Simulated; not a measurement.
# How AgBr (Fm-3m) expands on warming, part 3 of 4

Wanted: α(T), C_P(T) and B(T) of AgBr in the quasi-harmonic approximation.

Measurements to reproduce:
- volume expansion coefficient 102.3 1e-6/K near room temperature (given in “Descriptors for thermal expansion in solids”, 2017, arXiv:1701.03966)

DFT LDA, scalar-relativistic, plane waves, PAW (the session's first sound run).

So far, principal linear expansion coefficients at 298 K (× 1e-6/K): step 5 (the quasi-harmonic study, q-mesh 2×2×2) 41.8.

The database entry behind the starting cell differs from later determinations by our own check (about 0.6 % short of the room-temperature cell), so it need not match the best structure at ambient conditions.

### 6. The quasi-harmonic study, q-mesh 4×4×4

The study relaxes the crystal at several strains, solves the phonons on some of them and minimises the free energy at each temperature (static energy, vibrations, the electrons in a metal, and PV under a set pressure); the q-mesh sets how far the force constants reach.

input.yaml

```yaml
crystal:
  lattice:
    - [0.0, 2.7918931813, 2.7918931813]
    - [2.7918931813, 0.0, 2.7918931813]
    - [2.7918931813, 2.7918931813, 0.0]
  atoms:
    - { symbol: Ag, position: [0.0, 0.0, 0.0] }
    - { symbol: Br, position: [0.5, 0.5, 0.5] }
kpoints:
  mp_grid: { grid: [12, 12, 12] }
hamiltonian:
  xc: lda
scf:
  occupations: { method: fixed }
output:
  eigenvalues: true
phonons:
  method: dfpt
  qmesh: [4, 4, 4]
  temperatures: { t_max: 500.0, t_step: 25 }
  thermal_expansion: {}
```

Launch:

```
$ dft run input.yaml --threads 4 --pin off --max-ram 16384MiB --backend cpu --events-out ev --progress --plain --runs-dir out
```

Numbers of over 12 decimals in the logs are rounded to 6 here.

Output:

```text
[...]
Crystal: 2 atoms, lattice volume = 43.524 Å³
Basis set: ecut = 487.2 eV, 1067 PW (Γ), exchange–correlation on 60×60×60 points (8 copies of the dense FFT grid, shifted against one another)
Bands: 17, of which v1, the nominal top of the filled ones, is band 13 counted from 1 (12 counted from 0)
Symmetry: 48 space group operations
[...]
k-points: 72 of 1728
[...]
SCF iter   1: F=—  HF=-10152.481950 eV  |F-HF|=—  |Δ(HF+E_count)|=         —  Δρ=9.80e-3  dr2=3.36e-2  ethr=1.77e-3  ⟨swp⟩=5.0  Hψ=5120  notcnv=0  defer=139
[...]
SCF iter   8: F=-10152.473551 eV  HF=-10152.473551 eV  |F-HF|=0.00e0  |Δ(HF+E_count)|=  1.82e-11  Δρ=4.68e-8  dr2=5.97e-13  ethr=1.00e-12  ⟨swp⟩=8.1  Hψ=6842  notcnv=0
SCF 1 converged in 8 iterations: F = -10152.473551 eV  dr2 = 5.97e-13
[...]
relax step   1: F+E_penalty+E_count = -10152.47355120 eV  Δ(F+E_penalty+E_count) = +0.000e0 eV  max|allowed force component| = 5.489e-30 eV/Å  Δτ_max = 0.0000 Å  (8 SCF iters, accepted)
SCF converged after 8 iterations
Free energy (F): -10152.473551 eV
[...]
Internal energy: -10152.473551 eV  (E = F + TS)
E sigma→0 (E₀):  -10152.473551 eV
Fermi energy:    9.344433 eV
[...]
--- Stress (GPa, compression-positive) ---
        0.001205      -0.000000      -0.000000
       -0.000000       0.001205      -0.000000
        0.000000      -0.000000       0.001205
  P = ⅓ Tr σ = 0.0012 GPa (0.012 kbar)
--- Band table (eV; the first three rows and the last of 72) ---
  k-point 0: bands = [... 9 lower, 6.0978, 7.1017, 7.1017, 7.1017, 9.7272, 19.1840, 19.1840, 19.1840]
  k-point 1: bands = [... 9 lower, 6.1203, 6.8345, 7.3827, 7.3827, 10.2161, 18.2828, 19.0619, 19.0619]
  k-point 2: bands = [... 9 lower, 6.1881, 6.6435, 7.9016, 7.9016, 11.1803, 17.1626, 18.3700, 18.3700]
  k-point 71: bands = [... 9 lower, 6.6520, 6.7048, 6.7048, 7.4818, 13.0766, 16.2901, 16.8688, 16.8688]
── thermal expansion: 3 new cells, 3 in all ──
thermal expansion: relaxation of cell 2
thermal expansion: relaxation of cell 3
── thermal expansion: 2 new cells, 5 in all ──
thermal expansion: relaxation of cell 4
thermal expansion: lower-state search of cell 4
thermal expansion: electrons of cell 4
thermal expansion: phonons of cell 4
thermal expansion: relaxation of cell 5
thermal expansion: electrons of cell 1
thermal expansion: electrons of cell 2
thermal expansion: electrons of cell 3
thermal expansion: electrons of cell 5
thermal expansion: phonons of cell 5
── thermal expansion: 5 new cells, 10 in all ──
thermal expansion: relaxation of cell 6
thermal expansion: relaxation of cell 7
thermal expansion: relaxation of cell 8
thermal expansion: relaxation of cell 9
thermal expansion: relaxation of cell 10
thermal expansion: electrons of cell 6
thermal expansion: electrons of cell 7
thermal expansion: electrons of cell 8
thermal expansion: electrons of cell 9
thermal expansion: electrons of cell 10
thermal expansion: phonons of cell 6
thermal expansion: phonons of cell 7
── thermal expansion: 1 new cells, 11 in all ──
thermal expansion: relaxation of cell 11
thermal expansion: electrons of cell 11
thermal expansion: phonons of cell 11
WARN: thermal expansion: vibrations_at_or_below_zero in the phonons of 1 cell: 11
--- Relaxed structure (1 steps of the walk, 1 accepted, 0 SCFs on fresh bases) ---
  F+E_penalty+E_count = -10152.47355120 eV   max|allowed force component| = 5.489e-30 eV/Å
  atoms:
    - { symbol: Ag, position: [0.0, 0.0, 0.0] }
    - { symbol: Br, position: [0.5, 0.5, 0.5] }
--- Thermal expansion: 11 cells in 4 rounds, 0 GPa ---
  no lower state was reached at cell 4
  without vibrations: a 3.94836, b 3.94836, c 3.94836 Å, V 43.5247 Å³, B 63.30 GPa
  at 0 K: a 3.95478, b 3.95478, c 3.95478 Å, V 43.7374 Å³, B 61.92 GPa
  zero-point expansion: a +0.163, b +0.163, c +0.163, V +0.489 %
[...]
0.00    3.95478    3.95478    3.95478    43.7374 |    0.00    0.00    0.00    0.00 |   71.41 |     0.000     0.000 |    61.92    61.92
    50.00    3.95597    3.95597    3.95597    43.7767 |   14.76   14.76   14.76   44.28 |   82.25 |    31.759    31.601 |    61.30    61.61
   100.00    3.95982    3.95982    3.95982    43.9048 |   22.67   22.67   22.67   68.02 |   88.54 |    44.493    43.768 |    59.24    60.22
   150.00    3.96468    3.96468    3.96468    44.0667 |   26.19   26.19   26.19   78.58 |   93.96 |    48.424    47.035 |    56.48    58.15
   200.00    3.97019    3.97019    3.97019    44.2504 |   29.33   29.33   29.33   87.99 |   99.94 |    50.467    48.280 |    53.01    55.41
   250.00    3.97638    3.97638    3.97638    44.4580 |   33.27   33.27   33.27   99.80 |  107.26 |    52.120    48.873 |    48.70    51.94
   298.15    3.98325    3.98325    3.98325    44.6888 |   38.83   38.83   38.83  116.50 |       - |    53.935    49.190 |    43.57    47.77
   325.00    3.98764    3.98764    3.98764    44.8365 |   43.34   43.34   43.34  130.03 |  123.12 |    55.269    49.311 |    40.16    45.01
   375.00    3.99754    3.99754    3.99754    45.1714 |   57.70   57.70   57.70  173.10 |  140.52 |    59.346    49.473 |    32.30    38.75
   425.00    4.01237    4.01237    4.01237    45.6760 |  100.54  100.54  100.54  301.63 |  174.15 |    71.655    49.588 |    20.75    29.98
   475.00  the crystal comes to no rest above 450 K within reach of its cells
   500.00  the crystal comes to no rest above 450 K within reach of its cells
[...]
vibrations' free energy: its fit passes through its cells
[...]
free energies summed between the sampled wave vectors
[...]
band gaps on the cells' k-points are 0.375 to 0.394 eV
  vibrations_at_or_below_zero in the phonons of 1 cell: 11
```

Run time: 25 min. Hardware: 4 threads of Intel Xeon Platinum 8488C (Sapphire Rapids), shared host; peak memory 3.3 GiB; 1.6 h of CPU time.

This step gave:

```
volume expansion coefficient at 298 K            : 116.5 1e-6/K
C_P at 298 K                                     : 26.97 J/mol-atom/K
entropy at 298 K                                 : 51.96 J/mol-atom/K
isothermal bulk modulus at 298 K                 : 43.57 GPa
Grüneisen parameter at 298 K                     : 2.777
volume at 298 K                                  : 22.34 Å³/atom
principal linear expansion coefficients at 298 K : 38.83, 38.83, 38.83 1e-6/K
```

Strained cells of the study; zero-point energy where phonons were solved; the pressures are stresses at a fixed cutoff and can carry an offset from the finite basis. Expansion cells, by row:

| cell | \|a\| (Å) | \|b\| (Å) | \|c\| (Å) | V (Å³/atom) | E - E_lowest (meV/atom) | pressure, compression positive (GPa) | gap (eV) | zero-point energy (meV/atom) |
| --- | --- | --- | --- | --- | --- | --- | --- | --- |
| 1 | 3.948 | 3.948 | 3.948 | 21.76 | 0 | -0.019 | 0.3828 | - |
| 2 | 3.98 | 3.98 | 3.98 | 22.29 | 2.389 | -1.44 | 0.3774 | - |
| 3 | 3.917 | 3.917 | 3.917 | 21.25 | 2.526 | 1.592 | 0.3914 | - |
| 4 | 3.949 | 3.949 | 3.949 | 21.77 | 0.001 | -0.04 | 0.3827 | 15.68 |
| 5 | 3.969 | 3.969 | 3.969 | 22.1 | 0.987 | -0.949 | 0.379 | 15.06 |
| 6 | 3.998 | 3.998 | 3.998 | 22.59 | 5.779 | -2.166 | 0.3758 | 14.12 |
| 7 | 4.023 | 4.023 | 4.023 | 23.02 | 12.67 | -3.076 | 0.3752 | 13.31 |
| 8 | 3.91 | 3.91 | 3.91 | 21.13 | 3.895 | 2.005 | 0.394 | - |
| 9 | 3.929 | 3.929 | 3.929 | 21.45 | 0.939 | 0.943 | 0.3877 | - |
| 10 | 4.055 | 4.055 | 4.055 | 23.57 | 25.14 | -4.113 | 0.377 | - |
| 11 | 4.045 | 4.045 | 4.045 | 23.4 | 21 | -3.818 | 0.3761 | 12.54 |

Quasi-harmonic; a, b, c are the run's own cell vectors. Expansion, by row:

| T (K) | a (Å) | b (Å) | c (Å) | alpha (deg) | beta (deg) | gamma (deg) | cell volume (Å³/cell) | alpha_a (1e-6/K) | alpha_b (1e-6/K) | alpha_c (1e-6/K) | alpha_V (1e-6/K) | C_P (J/mol-atom/K) | C_V (J/mol-atom/K) | S (J/mol-atom/K) | B_T (GPa) | B_S (GPa) | Grueneisen | extrapolation | fit error (1e-6/K) |
| --- | --- | --- | --- | --- | --- | --- | --- | --- | --- | --- | --- | --- | --- | --- | --- | --- | --- | --- | --- |
| 0 | 3.955 | 3.955 | 3.955 | 60 | 60 | 60 | 43.74 | 0 | 0 | 0 | 0 | 0 | 0 | 0 | 61.92 | 61.92 | - | 0 | 0 |
| 25 | 3.955 | 3.955 | 3.955 | 60 | 60 | 60 | 43.74 | 5.39 | 5.39 | 5.39 | 16.18 | 7.311 | 7.306 | 3.565 | 61.9 | 61.94 | 1.806 | 0 | 0.76 |
| 50 | 3.956 | 3.956 | 3.956 | 60 | 60 | 60 | 43.78 | 14.76 | 14.76 | 14.76 | 44.28 | 15.88 | 15.8 | 11.55 | 61.3 | 61.61 | 2.264 | 0 | 0.65 |
| 75 | 3.958 | 3.958 | 3.958 | 60 | 60 | 60 | 43.83 | 19.85 | 19.85 | 19.85 | 59.54 | 20.13 | 19.92 | 18.9 | 60.37 | 61.01 | 2.381 | 0 | 2.27 |
| 100 | 3.96 | 3.96 | 3.96 | 60 | 60 | 60 | 43.9 | 22.67 | 22.67 | 22.67 | 68.02 | 22.25 | 21.88 | 25.01 | 59.24 | 60.22 | 2.434 | 0 | 3.7 |
| 125 | 3.962 | 3.962 | 3.962 | 60 | 60 | 60 | 43.98 | 24.6 | 24.6 | 24.6 | 73.8 | 23.44 | 22.92 | 30.11 | 57.94 | 59.27 | 2.471 | 0 | 4.76 |
| 150 | 3.965 | 3.965 | 3.965 | 60 | 60 | 60 | 44.07 | 26.19 | 26.19 | 26.19 | 78.58 | 24.21 | 23.52 | 34.46 | 56.48 | 58.15 | 2.504 | 0 | 5.33 |
| 175 | 3.967 | 3.967 | 3.967 | 60 | 60 | 60 | 44.16 | 27.72 | 27.72 | 27.72 | 83.16 | 24.77 | 23.89 | 38.24 | 54.84 | 56.86 | 2.538 | 0 | 5.28 |
| 200 | 3.97 | 3.97 | 3.97 | 60 | 60 | 60 | 44.25 | 29.33 | 29.33 | 29.33 | 87.99 | 25.23 | 24.14 | 41.58 | 53.01 | 55.41 | 2.574 | 0 | 4.44 |
| 225 | 3.973 | 3.973 | 3.973 | 60 | 60 | 60 | 44.35 | 31.14 | 31.14 | 31.14 | 93.42 | 25.65 | 24.31 | 44.57 | 50.97 | 53.77 | 2.615 | 0 | 2.55 |
| 250 | 3.976 | 3.976 | 3.976 | 60 | 60 | 60 | 44.46 | 33.27 | 33.27 | 33.27 | 99.8 | 26.06 | 24.44 | 47.3 | 48.7 | 51.94 | 2.663 | 0 | 1.38 |
| 275 | 3.98 | 3.98 | 3.98 | 60 | 60 | 60 | 44.57 | 35.85 | 35.85 | 35.85 | 107.6 | 26.5 | 24.53 | 49.8 | 46.17 | 49.89 | 2.717 | 0 | 7.47 |
| 298.1 | 3.983 | 3.983 | 3.983 | 60 | 60 | 60 | 44.69 | 38.83 | 38.83 | 38.83 | 116.5 | 26.97 | 24.59 | 51.96 | 43.57 | 47.77 | 2.777 | 0 | 16.53 |
| 300 | 3.984 | 3.984 | 3.984 | 60 | 60 | 60 | 44.7 | 39.1 | 39.1 | 39.1 | 117.3 | 27.01 | 24.6 | 52.13 | 43.35 | 47.59 | 2.782 | 0 | 17.45 |
| 325 | 3.988 | 3.988 | 3.988 | 60 | 60 | 60 | 44.84 | 43.34 | 43.34 | 43.34 | 130 | 27.64 | 24.66 | 54.31 | 40.16 | 45.01 | 2.859 | 0 | 33.95 |
| 350 | 3.992 | 3.992 | 3.992 | 60 | 60 | 60 | 44.99 | 49.16 | 49.16 | 49.16 | 147.5 | 28.47 | 24.7 | 56.39 | 36.52 | 42.09 | 2.954 | 0 | 61.78 |
| 375 | 3.998 | 3.998 | 3.998 | 60 | 60 | 60 | 45.17 | 57.7 | 57.7 | 57.7 | 173.1 | 29.67 | 24.74 | 58.39 | 32.3 | 38.75 | 3.075 | 0 | 110.2 |
| 400 | 4.004 | 4.004 | 4.004 | 60 | 60 | 60 | 45.39 | 71.75 | 71.75 | 71.75 | 215.2 | 31.67 | 24.77 | 60.36 | 27.24 | 34.82 | 3.235 | 0 | 190.7 |
| 425 | 4.012 | 4.012 | 4.012 | 60 | 60 | 60 | 45.68 | 100.5 | 100.5 | 100.5 | 301.6 | 35.83 | 24.79 | 62.39 | 20.75 | 29.98 | 3.471 | 0 | 58.2 |
| 450 | 4.027 | 4.027 | 4.027 | 60 | 60 | 60 | 46.16 | 220.8 | 220.8 | 220.8 | 662.2 | 53.91 | 24.82 | 64.77 | 10.61 | 23.04 | 3.933 | 0.05 | - |

Expansion coefficient against temperature; values in 1e-6/K:

| temperature (K) | volume | principal 1 |
| --- | --- | --- |
| 0 | 0 | 0 |
| 25 | 16.2 | 5.39 |
| 50 | 44.3 | 14.8 |
| 75 | 59.5 | 19.9 |
| 100 | 68.0 | 22.7 |
| 125 | 73.8 | 24.6 |
| 150 | 78.6 | 26.2 |
| 175 | 83.2 | 27.7 |
| 200 | 88.0 | 29.3 |
| 225 | 93.4 | 31.1 |
| 250 | 99.8 | 33.3 |
| 275 | 108 | 35.9 |
| 298 | 116 | 38.8 |
| 300 | 117 | 39.1 |
| 325 | 130 | 43.3 |
| 350 | 147 | 49.2 |
| 375 | 173 | 57.7 |
| 400 | 215 | 71.8 |
| 425 | 302 | 101 |
| 450 | 662 | 221 |

Changing the q-mesh (2×2×2 → 4×4×4) takes the volume expansion at 298 K from 125 to 116 × 10⁻⁶/K and B_T from 41.2 to 43.6 GPa.

### 7. A new level, relaxed again

The functional, the potentials or the cutoff change, so the crystal is relaxed again at the new setting.

This step: DFT PBE, scalar-relativistic, plane waves, PAW.

input.yaml, the sections that differ from step 6:

```yaml
hamiltonian:
  xc: pbe
output:
  forces: true
  stress: true
  eigenvalues: true
relax:
  adjacent_minimum: "off"
  f_tol: 0.001
  max_steps: 60
  cell: { stress_tol: 0.01 }
# crystal, kpoints, scf: as in step 6
# phonons: removed
```

Output:

```text
[...]
Crystal: 2 atoms, lattice volume = 43.524 Å³
Basis set: ecut = 420 eV, 869 PW (Γ), exchange–correlation on 54×54×54 points (8 copies of the dense FFT grid, shifted against one another)
Bands: 17, of which v1, the nominal top of the filled ones, is band 13 counted from 1 (12 counted from 0)
Symmetry: 48 space group operations
[...]
k-points: 72 of 1728
[...]
SCF iter   1: F=—  HF=-10374.236662 eV  |F-HF|=—  |Δ(HF+E_count)|=         —  Δρ=6.04e-4  dr2=1.52e-4  ethr=1.77e-3  ⟨swp⟩=5.1  Hψ=5140  notcnv=0  defer=138
[...]
SCF iter   6: F=-10374.238328 eV  HF=-10374.238328 eV  |F-HF|=2.66e-9  |Δ(HF+E_count)|=   2.03e-8  Δρ=4.89e-6  dr2=8.62e-9  ethr=3.85e-10  ⟨swp⟩=7.6  Hψ=5443  notcnv=0
SCF 1 converged in 6 iterations: F = -10374.238328 eV  dr2 = 8.62e-9
[...]
relax step   1: F+E_penalty+E_count = -10374.23832787 eV  Δ(F+E_penalty+E_count) = +0.000e0 eV  max|allowed force component| = 4.536e-30 eV/Å  Δτ_max = 0.0000 Å  P = +7.515 GPa  Ω = 43.524 Å³  (6 SCF iters, dr2 threshold 1.00e-7 eV, accepted)
Crystal: 2 atoms, lattice volume = 50.127 Å³
Basis set: ecut = 420 eV, 941 PW (Γ), exchange–correlation on 54×54×54 points (8 copies of the dense FFT grid, shifted against one another)
[...]
SCF iter   6: F=-10374.365140 eV  HF=-10374.365140 eV  |F-HF|=4.29e-9  |Δ(HF+E_count)|=   7.16e-7  Δρ=2.61e-6  dr2=1.75e-9  ethr=7.69e-10  ⟨swp⟩=8.0  Hψ=6454  notcnv=0
SCF 2 converged in 6 iterations: F = -10374.365140 eV  dr2 = 1.75e-9
relax step   2: F+E_penalty+E_count = -10374.36513994 eV  Δ(F+E_penalty+E_count) = -1.268e-1 eV  max|allowed force component| = 3.353e-30 eV/Å  Δτ_max = 0.0000 Å  P = -0.219 GPa  Ω = 50.127 Å³  energy of the carried Pulay correction = -1.513e-3 eV  (6 SCF iters, dr2 threshold 2.00e-7 eV, accepted)
Crystal: 2 atoms, lattice volume = 49.913 Å³
[...]
SCF iter   4: F=-10374.365368 eV  HF=-10374.365368 eV  |F-HF|=6.26e-9  |Δ(HF+E_count)|=   2.09e-8  Δρ=9.49e-6  dr2=3.19e-8  ethr=4.60e-10  ⟨swp⟩=7.7  Hψ=5952  notcnv=0
SCF 3 converged in 4 iterations: F = -10374.365368 eV  dr2 = 3.19e-8
relax step   3: F+E_penalty+E_count = -10374.36536758 eV  Δ(F+E_penalty+E_count) = -2.276e-4 eV  max|allowed force component| = 2.630e-30 eV/Å  Δτ_max = 0.0000 Å  P = -0.056 GPa  Ω = 49.913 Å³  energy of the carried Pulay correction = -1.469e-3 eV  (4 SCF iters, dr2 threshold 1.20e-7 eV, accepted)
[...]
relax step   4: F+E_penalty+E_count = -10374.36539500 eV  Δ(F+E_penalty+E_count) = -2.743e-5 eV  max|allowed force component| = 1.315e-30 eV/Å  Δτ_max = 0.0000 Å  P = +0.001 GPa  Ω = 49.840 Å³  energy of the carried Pulay correction = -1.454e-3 eV  (4 SCF iters, dr2 threshold 7.78e-9 eV, accepted)
[...]
relax step   5: F+E_penalty+E_count = -10374.36632578 eV  Δ(F+E_penalty+E_count) = -9.308e-4 eV  max|allowed force component| = 4.667e-30 eV/Å  Δτ_max = 0.0000 Å  P = -0.019 GPa  Ω = 49.840 Å³  stress off target by 1.86e-2 GPa  SCF on the basis re-selected at this cell (its energy is not comparable with the rows above)  (7 SCF iters)
[...]
relax step   6: F+E_penalty+E_count = -10374.36633254 eV  Δ(F+E_penalty+E_count) = -6.764e-6 eV  max|allowed force component| = 1.381e-30 eV/Å  Δτ_max = 0.0000 Å  P = -0.000 GPa  Ω = 49.817 Å³  energy of the carried Pulay correction = +5.372e-6 eV  (4 SCF iters, dr2 threshold 8.62e-10 eV, accepted)
[...]
SCF iter   5: F=-10374.366330 eV  HF=-10374.366330 eV  |F-HF|=1.82e-12  |Δ(HF+E_count)|=    0.00e0  Δρ=2.55e-8  dr2=2.69e-13  ethr=1.00e-12  ⟨swp⟩=8.4  Hψ=6219  notcnv=0
SCF 7 converged in 5 iterations: F = -10374.366330 eV  dr2 = 2.69e-13
relax step   7: F+E_penalty+E_count = -10374.36632990 eV  Δ(F+E_penalty+E_count) = +2.644e-6 eV  max|allowed force component| = 3.985e-30 eV/Å  Δτ_max = 0.0000 Å  P = -0.000 GPa  Ω = 49.817 Å³  stress off target by 6.38e-5 GPa  SCF on the basis re-selected at this cell (its energy is not comparable with the rows above)  (5 SCF iters)
[...]
SCF converged after 5 iterations
Free energy (F): -10374.366330 eV
[...]
Internal energy: -10374.366330 eV  (E = F + TS)
E sigma→0 (E₀):  -10374.366330 eV
Fermi energy:    7.352442 eV
[...]
--- Stress (GPa, compression-positive) ---
       -0.000064      -0.000000      -0.000000
       -0.000000      -0.000064       0.000000
       -0.000000      -0.000000      -0.000064
  P = ⅓ Tr σ = -0.0001 GPa (-0.001 kbar)
--- Band table (eV; the first three rows and the last of 72) ---
  k-point 0: bands = [... 9 lower, 4.7662, 5.6026, 5.6026, 5.6026, 8.0407, 17.2895, 17.2895, 17.2895]
  k-point 1: bands = [... 9 lower, 4.7833, 5.3771, 5.8253, 5.8253, 8.4505, 16.5187, 17.1626, 17.1626]
  k-point 2: bands = [... 9 lower, 4.8308, 5.2006, 6.2375, 6.2375, 9.2960, 15.4331, 16.4840, 16.4840]
  k-point 71: bands = [... 9 lower, 5.1263, 5.2325, 5.2325, 5.9622, 11.0671, 14.4858, 15.0184, 15.0184]
--- Relaxed structure (5 steps of the walk, 5 accepted, 2 SCFs on fresh bases) ---
[...]
cell:  # Å, volume = 49.8166 Å³
    - [0, 2.920437, 2.920437]
    - [2.920437, 0, 2.920437]
    - [2.920437, 2.920437, 0]
  atoms:
    - { symbol: Ag, position: [0, 0, 0] }
    - { symbol: Br, position: [0.5, 0.5, 0.5] }
```

Run time: 4.3 s. Hardware: 4 threads; peak memory 0.45 GiB.

Step by step:

| step | energy less that of the first step (eV) | largest force component (eV/Å) | pressure (GPa) | volume (Å³) |
| --- | --- | --- | --- | --- |
| 1 | 0.0000 | 0.0000 | 7.51 | 43.52 |
| 2 | -0.1268 | 0.0000 | -0.22 | 50.13 |
| 3 | -0.1270 | 0.0000 | -0.06 | 49.91 |
| 4 | -0.1271 | 0.0000 | 0.00 | 49.84 |
| 5* | -0.1280 | 0.0000 | -0.02 | 49.84 |
| 6 | -0.1280 | 0.0000 | 0.00 | 49.82 |
| 7* | -0.1280 | 0.0000 | 0.00 | 49.82 |

Relaxation steps marked * repeat the geometry before them on a plane-wave basis chosen anew for their cell, so energy and pressure can jump there.

Forces are held to the 48 operations that the run works with; a distortion that breaks them can't arise in this run.

| conventional cell, symmetrised | before | after | change |
| --- | --- | --- | --- |
| a (Å) | 5.584 | 5.841 | +4.6 % |
| b (Å) | 5.584 | 5.841 | +4.6 % |
| c (Å) | 5.584 | 5.841 | +4.6 % |
| volume (Å³/atom) | 21.76 | 24.91 | +14.5 % |

The relaxed structure:

```
Ag Br
1.0
     0.00000    2.92044    2.92044
     2.92044    0.00000    2.92044
     2.92044    2.92044    0.00000
Ag Br
1 1
Cartesian
  0.0000 0.0000 0.0000
  2.9204 2.9204 2.9204
```

This step gave:

```yaml
pressure: -6.38e-5 GPa
gap_on_the_k_mesh: 0.6883 eV
volume_per_atom: 24.91 Å³
```

The residual pressure is -6.4e-5 GPa, small enough for phonons.

[end of part 3 of 4]

[Logs are printed without paths, hosts, clocks, repeated set-up lines and the standing remarks that a program may print on its own settings, such as how far it seeks lower states.]

[Hosts, paths, dates, database ids (printed as entryN), source tags and the programs' standing remarks are cut or masked in the printed files.]

[A step with changed settings may run another functional than the one named; its input shows which.]

[Pressures of single members of a volume series are the stress at the run's cutoff; with an incomplete basis they can lie off −dE/dV of the same runs, and they are not shown converged.]
